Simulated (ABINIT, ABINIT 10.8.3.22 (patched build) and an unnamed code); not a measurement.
## Excitons of CsH (Pm-3m): kernels and approximations

Wanted: excitons and ε₂ of CsH (Pm-3m), with cost.

Program: ABINIT 10.8.3.22 (patched build) and the unnamed code. Level of theory: LDA and many-body steps on it, plane waves. Results are calculated unless marked as measured.

Report form: the programs' logs are mostly left out.

**1. Set-up**

The structure is cubic, space group Pm-3m (No. 221). Conventional cell: a = 3.818 Å, b = 3.818 Å, c = 3.818 Å, α = 90.00°, β = 90.00°, γ = 90.00°. Cs has 8 H at 3.31 Å nearest. H has 8 Cs at 3.31 Å nearest. Farther neighbours are not listed.

Structure file:

```cif
data_structure
_symmetry_space_group_name_H-M 'P 1'
_symmetry_Int_Tables_number 1
_cell_length_a 3.8184
_cell_length_b 3.8184
_cell_length_c 3.8184
_cell_angle_alpha 90.000
_cell_angle_beta 90.000
_cell_angle_gamma 90.000
_cell_volume 55.67
loop_
_atom_site_label
_atom_site_type_symbol
_atom_site_fract_x
_atom_site_fract_y
_atom_site_fract_z
_atom_site_occupancy
Cs1 Cs 0.00000 0.00000 0.00000 1
H2 H 0.50000 0.50000 0.50000 1
```

The cell and positions are those that the Materials Project relaxed with its own functionals (PBE, PBE+U or r2SCAN), kept fixed. Spin-orbit coupling is left out unless a step names it.

**2. Empty states on the mesh, 4×4×4 mesh, 36 bands**

This step: ABINIT 10.8.3.22 (patched build); DFT, LDA, plane waves, norm-conserving pseudopotentials.

The sums over transitions need many empty states on a uniform mesh; this step solves for them.

run.abi reads:

```
acell 3*1.0 Angstrom
rprim 
  3.818408540000 0.000000000000 0.000000000000
  0.000000000000 3.818408540000 0.000000000000
  0.000000000000 0.000000000000 3.818408540000
ntypat 2
znucl 55 1
natom 2
typat 1 2
xred 
  0.000000000000 0.000000000000 0.000000000000
  0.500000000000 0.500000000000 0.500000000000
pp_dirpath "pseudos"
pseudos "Cs.upf, H.upf"
ecut 31
ngkpt 4 4 4
nshiftk 1
shiftk 0 0 0
kptopt 1
chksymbreak 0
iscf -2
irdden 1
istwfk *1
nband 36
nbdbuf 4
tolwfr 1e-09
nstep 60
prtvol 0
indata_prefix "in"
outdata_prefix "out"
tmpdata_prefix "tmp"
```

Launch:

```sh
$ abinit run.abi > log
```

This step gave:

- gap: 2.297 eV
- k of the valence top: 0.5, 0.5, 0.5
- k of the conduction bottom: 0.5, 0, 0
- least direct gap: 2.488 eV
- k points computed: 10
- lowest point of the top converged band, above the valence top: 23.94 eV

On this mesh the gap is 2.297 eV.

The density comes from a self-consistent run that is not shown.

**3. Screening, 4×4×4 mesh, 32 bands, screening to 98 eV**

The RPA dielectric matrix is built and inverted for each q.

This step: RPA screening on LDA, plane waves, norm-conserving pseudopotentials.

Edit run.abi of step 2 so:

```diff
@@ -20,10 +20,11 @@
 chksymbreak 0
-iscf -2
-irdden 1
 istwfk *1
-nband 36
-nbdbuf 4
-tolwfr 1e-09
-nstep 60
-prtvol 0
+occopt 1
+irdwfk 1
+optdriver 3
+nband 32
+ecuteps 3.6
+inclvkb 2
+awtr 1
+symchi 1
 indata_prefix "in"
```

Launch:

```sh
$ abinit run.abi > log
```

Numbers from this step:

```
ε∞ with local fields, on this mesh, along the program's q direction : 3.828
the same without local fields                                       : 4.352
plasma frequency                                                    : 15.74 eV
plane waves in the screening matrix                                 : 123
```

Local fields lower ε∞ by 12 %. On a Γ-centred mesh this coarse the value itself is usually too large, while a short band sum pulls it down.

**4. Self-energy, 4×4×4 mesh, 32 bands, screening to 98 eV**

The self-energy is evaluated for the states that the input lists, and the levels follow from it, in one-shot runs by the linearised quasiparticle equation.

This step: G0W0 on LDA, plane waves, norm-conserving pseudopotentials.

Edit run.abi of step 3 so:

```diff
@@ -23,8 +23,19 @@
 irdwfk 1
-optdriver 3
+optdriver 4
 nband 32
+gwcalctyp 0
+ecutsigx 31
+symsigma 1
+nkptgw 3
+kptgw 
+  0.5000000000 0.5000000000 0.5000000000
+  0.5000000000 0.0000000000 0.0000000000
+  0.0000000000 0.0000000000 0.0000000000
+bdgw 
+  2 8
+  3 7
+  2 7
 ecuteps 3.6
-inclvkb 2
-awtr 1
-symchi 1
+irdscr 1
+ppmodel 1
 indata_prefix "in"
```

Launch:

```sh
$ abinit run.abi > log
```

Numbers from this step:

* G0W0 gap on the points computed: 4.232 eV
* starting gap on the mesh: 2.297 eV
* k of the valence top: 0.5, 0.5, 0.5
* k of the conduction bottom: 0.5, 0, 0
* least direct G0W0 gap on the computed points: 4.376 eV

The gap on the mesh goes from 2.30 eV to 4.23 eV, a correction of +1.93 eV.

The gap opens by 1.935 eV; the next steps shift the empty bands rigidly by 1.935 eV.

**5. Excitons**

Optical absorption needs the electron-hole interaction, solved here in a basis of vertical transitions on the mesh.

This step: Bethe-Salpeter equation on LDA with a scissors shift, plane waves, norm-conserving pseudopotentials.

Edit run.abi of step 4 so:

```diff
@@ -23,19 +23,17 @@
 irdwfk 1
-optdriver 4
-nband 32
-gwcalctyp 0
-ecutsigx 31
-symsigma 1
-nkptgw 3
-kptgw 
-  0.5000000000 0.5000000000 0.5000000000
-  0.5000000000 0.0000000000 0.0000000000
-  0.0000000000 0.0000000000 0.0000000000
-bdgw 
-  2 8
-  3 7
-  2 7
+optdriver 99
+bs_calctype 1
+mbpt_sciss 1.935 eV
+bs_loband 4
+nband 11
+bs_exchange_term 1
+bs_coulomb_term 11
+bs_coupling 0
+bs_algorithm 1
+bs_freq_mesh 0 10 0.1 eV
+zcut 0.15 eV
 ecuteps 3.6
+ecutwfn 15.5
+inclvkb 2
 irdscr 1
-ppmodel 1
 indata_prefix "in"
```

Launch:

```sh
$ abinit run.abi > log
```

This step gave:

```
direct gap of the transition levels                            : 4.423 eV
transitions in the window                                      : 768
first strong exciton (over a fiftieth of the strongest listed) : 3.736 eV
lowest state                                                   : 3.736 eV
binding of the lowest state below the direct gap               : 0.6868 eV
Coulomb term of one mesh cell                                  : 0.6995 eV
```

The binding is 0.98 times the screened Coulomb term of one mesh cell (0.70 eV), so it is not shown settled.

The lowest state lies at 3.736 eV, 0.687 eV under the direct gap.

Lines within 3 meV are set at the lowest of them, and the highest group, which the list may cut short, is left out. Exciton lines, with heights relative to the strongest:

```csv
position (eV),lines merged,"oscillator strength, relative"
3.736,3,100
3.817,3,26
5.186,1,13
5.189,1,17
5.194,1,8.9
5.234,2,0.2
5.273,1,0.0
5.278,1,4.0
5.311,2,5.9
```

The ε₂ has structure finer than the step of the table below, so its rows give means over 0.5 eV, whole bins alone (the curve runs from 0 to 10 eV). Peaks (eV: height): BSE 3.80: 7.10, 5.50: 8.55, 7.30: 5.57; no electron-hole interaction 4.50: 5.48, 6.30: 9.01, 8.40: 4.85, 9.90: 1.88; Kohn-Sham, no shift 2.50: 5.75, 4.30: 8.95, 6.50: 4.93, 7.90: 1.86.

Mean over the three Cartesian directions of q; broadening 0.15 eV; transition window only. Limits: finite bands, cutoff and mesh; no spin-orbit coupling; coarse k mesh; exciton not shown settled in the k mesh. Table of ε₂ by photon energy; means over each step:

```csv
photon energy (eV),BSE,no electron-hole interaction,"Kohn-Sham, no shift"
0.5,0.0129,0.00714,0.0296
1.0,0.0281,0.0151,0.0724
1.5,0.0489,0.0248,0.169
2.0,0.0833,0.0382,0.669
2.5,0.156,0.0594,3.72
3.0,0.407,0.0997,0.944
3.5,3.09,0.208,0.713
4.0,3.25,0.908,3.75
4.5,0.792,3.71,5.90
5.0,2.70,0.784,2.90
5.5,6.98,0.825,1.39
6.0,3.04,4.63,2.85
6.5,1.78,5.29,3.65
7.0,1.96,2.77,1.79
7.5,4.45,1.26,0.865
8.0,1.74,3.18,1.56
8.5,0.987,3.41,0.593
9.0,1.07,1.67,0.214
9.5,0.579,0.925,0.375
```

**6. Triplet (no exchange term)**

Edit run.abi of step 5 so:

```diff
@@ -27,4 +27,4 @@
 bs_loband 4
-nband 11
-bs_exchange_term 1
+nband 8
+bs_exchange_term 0
 bs_coulomb_term 11
@@ -32,3 +32,3 @@
 bs_algorithm 1
-bs_freq_mesh 0 10 0.1 eV
+bs_freq_mesh 0 8 0.05 eV
 zcut 0.15 eV
```

Launch:

```sh
$ abinit run.abi > log
```

The lowest triplet lies at 3.686 eV; without spin-orbit coupling triplets are dark, so no spectrum is read.

**7. Beyond Tamm-Dancoff**

Edit run.abi of step 6 so:

```diff
@@ -28,5 +28,5 @@
 nband 8
-bs_exchange_term 0
+bs_exchange_term 1
 bs_coulomb_term 11
-bs_coupling 0
+bs_coupling 1
 bs_algorithm 1
```

Launch:

```sh
$ abinit run.abi > log
```

This step gave:

```yaml
direct_gap_of_the_transition_levels: 4.423 eV
transitions_in_the_window: 384
lowest_state: 3.74 eV
binding_of_the_lowest_state_below_the_direct_gap: 0.6828 eV
coulomb_term_of_one_mesh_cell: 0.6995 eV
```

The binding is 0.98 times the screened Coulomb term of one mesh cell (0.70 eV), so it is not shown settled.

The lowest state lies at 3.740 eV, 0.683 eV under the direct gap.

**8. RPA with local fields (no direct term)**

Edit run.abi of step 7 so:

```diff
@@ -27,8 +27,8 @@
 bs_loband 4
-nband 8
+nband 11
 bs_exchange_term 1
-bs_coulomb_term 11
-bs_coupling 1
-bs_algorithm 1
-bs_freq_mesh 0 8 0.05 eV
+bs_coulomb_term 0
+bs_coupling 0
+bs_algorithm 2
+bs_freq_mesh 0 10 0.1 eV
 zcut 0.15 eV
@@ -38,2 +38,4 @@
 irdscr 1
+bs_haydock_niter 300
+bs_haydock_tol -0.02 0
 indata_prefix "in"
```

Launch:

```sh
$ abinit run.abi > log
```

This step gave:

```
direct gap of the transition levels : 4.423 eV
transitions in the window           : 768
```

The ε₂ has structure finer than the step of the table below, so its rows give means over 0.25 eV, whole bins alone (the curve runs from 0 to 10 eV). Peaks (eV: height): BSE 4.500: 5.02, 6.300: 6.53, 7.200: 3.56, 8.500: 6.17; no electron-hole interaction 4.500: 5.48, 6.300: 9.01, 8.400: 4.85, 9.900: 1.88; Kohn-Sham, no shift 2.500: 5.75, 4.300: 8.95, 6.500: 4.93, 7.900: 1.86.

Mean over the three Cartesian directions of q; broadening 0.15 eV; transition window only. Limits: finite bands, cutoff and mesh; no spin-orbit coupling; coarse k mesh. The ε₂ by photon energy; means over each step:

```csv
photon energy (eV),BSE,no electron-hole interaction,"Kohn-Sham, no shift"
0.25,0.00306,0.00350,0.0140
0.50,0.00621,0.00711,0.0292
0.75,0.00952,0.0109,0.0474
1.00,0.0131,0.0150,0.0711
1.25,0.0170,0.0195,0.105
1.50,0.0214,0.0247,0.162
1.75,0.0266,0.0307,0.273
2.00,0.0328,0.0380,0.569
2.25,0.0405,0.0471,1.82
2.50,0.0504,0.0589,4.69
2.75,0.0638,0.0749,2.35
3.00,0.0831,0.0981,0.802
3.25,0.113,0.134,0.555
3.50,0.165,0.199,0.658
3.75,0.274,0.335,1.25
4.00,0.586,0.744,3.53
4.25,1.99,2.61,7.35
4.50,4.09,4.60,5.99
4.75,1.65,1.68,3.35
5.00,0.614,0.693,2.84
5.25,0.444,0.563,2.34
5.50,0.517,0.749,1.21
5.75,0.944,1.64,1.20
6.00,2.42,4.43,2.98
6.25,5.39,7.89,3.95
6.50,4.89,4.86,4.15
6.75,3.14,3.29,2.19
7.00,2.99,2.68,1.96
7.25,2.96,2.06,1.13
7.50,1.40,1.08,0.742
7.75,1.21,1.45,1.30
8.00,2.65,3.56,1.67
8.25,3.90,3.97,1.22
8.50,5.11,3.78,0.510
8.75,2.89,1.97,0.257
9.00,2.69,1.86,0.204
9.25,1.46,0.915,0.232
9.50,0.978,0.815,0.366
9.75,1.75,1.51,0.507
```

**9. Dielectric constant by perturbation theory**

This step: unnamed code; DFT, LDA, linear response to an electric field, plane waves, PAW.

The response to a uniform field gives ε∞, a yardstick for the screening that GW builds on its mesh.

input.yaml reads:

```yaml
crystal:
  lattice:
    - [3.81840854, 0.0, 0.0]
    - [0.0, 3.81840854, 0.0]
    - [0.0, 0.0, 3.81840854]
  atoms:
    - { symbol: Cs, position: [0.0, 0.0, 0.0] }
    - { symbol: H, position: [0.5, 0.5, 0.5] }
kpoints:
  mp_grid: { grid: [6, 6, 6] }
hamiltonian:
  xc: lda
scf:
  occupations: { method: fixed }
dielectric: {}
```

Launch:

```sh
$ dft run input.yaml --threads 1 --pin off --max-ram 1382MiB --backend cpu --events-out ev --progress --plain --runs-dir out
```

The job ended after 8.3 s (1 thread; peak memory 0.34 GiB).

The field response gives a mean ε∞ of 3.85, which the model screening below takes as its input.

**10. Model screening**

This step: ABINIT 10.8.3.22 (patched build); Bethe-Salpeter equation on LDA with a scissors shift, plane waves, norm-conserving pseudopotentials.

Edit run.abi of step 8 so:

```diff
@@ -29,3 +29,3 @@
 bs_exchange_term 1
-bs_coulomb_term 0
+bs_coulomb_term 21
 bs_coupling 0
@@ -37,3 +37,4 @@
 inclvkb 2
-irdscr 1
+mdf_epsinf 3.85
+irdden 1
 bs_haydock_niter 300
```

Launch:

```sh
$ abinit run.abi > log
```

This step gave:

| Property | Result |
| --- | --- |
| direct gap of the transition levels | 4.423 eV |
| transitions in the window | 768 |
| Coulomb term of one mesh cell | 0.6956 eV |

**11. Empty states on the mesh, 4×4×4 mesh, 19 bands**

This step: DFT, LDA, plane waves, norm-conserving pseudopotentials.

run.abi reads:

```
acell 3*1.0 Angstrom
rprim 
  3.818408540000 0.000000000000 0.000000000000
  0.000000000000 3.818408540000 0.000000000000
  0.000000000000 0.000000000000 3.818408540000
ntypat 2
znucl 55 1
natom 2
typat 1 2
xred 
  0.000000000000 0.000000000000 0.000000000000
  0.500000000000 0.500000000000 0.500000000000
pp_dirpath "pseudos"
pseudos "Cs.upf, H.upf"
ecut 31
ngkpt 4 4 4
nshiftk 1
shiftk 0.11 0.21 0.31
kptopt 3
chksymbreak 0
iscf -2
irdden 1
istwfk *1
nband 19
nbdbuf 4
tolwfr 1e-09
nstep 60
prtvol 0
indata_prefix "in"
outdata_prefix "out"
tmpdata_prefix "tmp"
```

Launch:

```sh
$ abinit run.abi > log
```

This step gave:

* gap: 2.731 eV
* k of the valence top: -0.4725, -0.4475, -0.4225
* k of the conduction bottom: -0.4725, 0.0525, 0.0775
* least direct gap: 2.785 eV
* k points computed: 64
* lowest point of the top converged band, above the valence top: 11.61 eV

On this mesh the gap is 2.731 eV.

**12. Shifted k mesh (4×4×4)**

This step: Bethe-Salpeter equation on LDA with a scissors shift, plane waves, norm-conserving pseudopotentials.

Edit run.abi of step 11 so:

```diff
@@ -20,10 +20,23 @@
 chksymbreak 0
-iscf -2
+istwfk *1
+occopt 1
+irdwfk 1
+optdriver 99
+bs_calctype 1
+mbpt_sciss 1.935 eV
+bs_loband 4
+nband 11
+bs_exchange_term 1
+bs_coulomb_term 21
+bs_coupling 0
+bs_algorithm 2
+bs_freq_mesh 0 11 0.1 eV
+zcut 0.15 eV
+ecuteps 3
+ecutwfn 15.5
+inclvkb 2
+mdf_epsinf 3.85
 irdden 1
-istwfk *1
-nband 19
-nbdbuf 4
-tolwfr 1e-09
-nstep 60
-prtvol 0
+bs_haydock_niter 300
+bs_haydock_tol -0.02 0
 indata_prefix "in"
```

Launch:

```sh
$ abinit run.abi > log
```

This step gave:

- direct gap of the transition levels: 4.720 eV
- transitions in the window: 768
- Coulomb term of one mesh cell: 0.6956 eV

**13. Screening cutoff above the file's**

Edit run.abi of step 12 so:

```diff
@@ -17,4 +17,4 @@
 nshiftk 1
-shiftk 0.11 0.21 0.31
-kptopt 3
+shiftk 0 0 0
+kptopt 1
 chksymbreak 0
@@ -27,16 +27,13 @@
 bs_loband 4
-nband 11
+nband 8
 bs_exchange_term 1
-bs_coulomb_term 21
+bs_coulomb_term 11
 bs_coupling 0
-bs_algorithm 2
-bs_freq_mesh 0 11 0.1 eV
+bs_algorithm 1
+bs_freq_mesh 0 7 0.05 eV
 zcut 0.15 eV
-ecuteps 3
+ecuteps 10.8
 ecutwfn 15.5
 inclvkb 2
-mdf_epsinf 3.85
-irdden 1
-bs_haydock_niter 300
-bs_haydock_tol -0.02 0
+irdscr 1
 indata_prefix "in"
```

Launch:

```sh
$ abinit run.abi > log
```

The run ended normally, though the input holds a fault or crude settings.

The fault put into this input: screening cutoff above the file's.

**14. The runs together**

```csv
run,mesh,transitions,broadening (eV),direct gap (eV),lowest state (eV),binding (eV),mesh cell's term (eV),tallest peak (eV),height
excitons,4×4×4,768,0.15,4.423,3.736,0.687,0.699,5.50,8.55
triplet (no exchange term),4×4×4,384,0.15,4.423,3.686,0.737,0.699,-,-
beyond Tamm-Dancoff,4×4×4,384,0.15,4.423,3.740,0.683,0.699,5.50,7.95
RPA with local fields (no direct term),4×4×4,768,0.15,4.423,-,-,-,6.30,6.53
model screening,4×4×4,768,0.15,4.423,-,-,0.696,5.50,9.18
shifted k mesh (4×4×4),4×4×4,768,0.15,4.720,-,-,0.696,4.10,5.50
```

**15. Outcome**

| Quantity | Value |
| --- | --- |
| excitons | lowest state 3.736 eV (not settled in the k mesh) |
| triplet (no exchange term) | lowest state 3.686 eV (not settled in the k mesh) |
| beyond Tamm-Dancoff | lowest state 3.740 eV (not settled in the k mesh) |
| RPA with local fields (no direct term) | tallest peak 6.3 eV |
| model screening | tallest peak 5.5 eV |
| shifted k mesh (4×4×4) | tallest peak 4.1 eV |

**Reading.** On the 4×4×4 mesh the lowest exciton lies at 3.736 eV, 0.687 eV below the direct gap; one cell of the mesh carries a screened Coulomb term of 0.70 eV, so this binding is not shown settled. Triplet (no exchange term), against «excitons (4×4×4)»: the lowest state moves by −0.050 eV (keys changed: nband, bs_exchange_term and bs_freq_mesh). Triplets are dark. Beyond Tamm-Dancoff, against «excitons (4×4×4)»: the lowest state stays within 0.01 eV (keys changed: nband, bs_coupling and bs_freq_mesh). RPA with local fields (no direct term), against «excitons (4×4×4)»: the tallest peak goes from 5.50 eV to 6.30 eV (keys changed: bs_coulomb_term, bs_algorithm, bs_haydock_niter and bs_haydock_tol). Model screening, against «excitons (4×4×4)»: the tallest peak stays (keys changed: bs_coulomb_term, bs_algorithm, irdscr, mdf_epsinf, irdden, bs_haydock_niter and bs_haydock_tol). Shifted k mesh (4×4×4), against «model screening (4×4×4)»: the tallest peak goes from 5.50 eV to 4.10 eV (keys changed: shiftk, kptopt, bs_freq_mesh and ecuteps). For «beyond Tamm-Dancoff» the program prints the energy to 0.01 eV alone, so further digits and smaller shifts mean nothing. A rigid shift treats all transitions alike. In the G0W0 table the openings from the upper filled bands to the empty bands at the same k run from +1.89 to +2.59 eV (median +2.32), where the shift is +1.94 eV, so peaks stand off by such differences. Lines within a few meV of each other can be one level split by numerical noise, or distinct levels. Screening is static and electronic alone, and only transitions inside the band window count. The 4×4×4 mesh is coarse for this cell, which bears on the long-range parts of exchange and screening. The many-body steps are scalar-relativistic: spin-orbit coupling is not in them.

[Paths, hosts, dates, memory and timing lines, banners, echoed tables and standing remarks are left out of the program output.]

[Logs are printed without paths, hosts, clocks, repeated set-up lines and the standing remarks that a program may print on its own settings, such as how far it seeks lower states.]

[Runs of the session that timed out or met a known fault of the program may be left out.]

[Hosts, paths, dates, database ids (printed as entryN), source tags and the programs' standing remarks are cut or masked in the printed files.]

[G0W0 gaps are taken among the corrected bands and points alone; a level outside them can change the order at an edge.]

[Where the unnamed code stands beside ABINIT at settings called matched, ABINIT's density can come from a denser mesh and the files from another edition; pairs whose starting gaps differed by over 0.03 eV were left out, so agreement reads better than it is.]
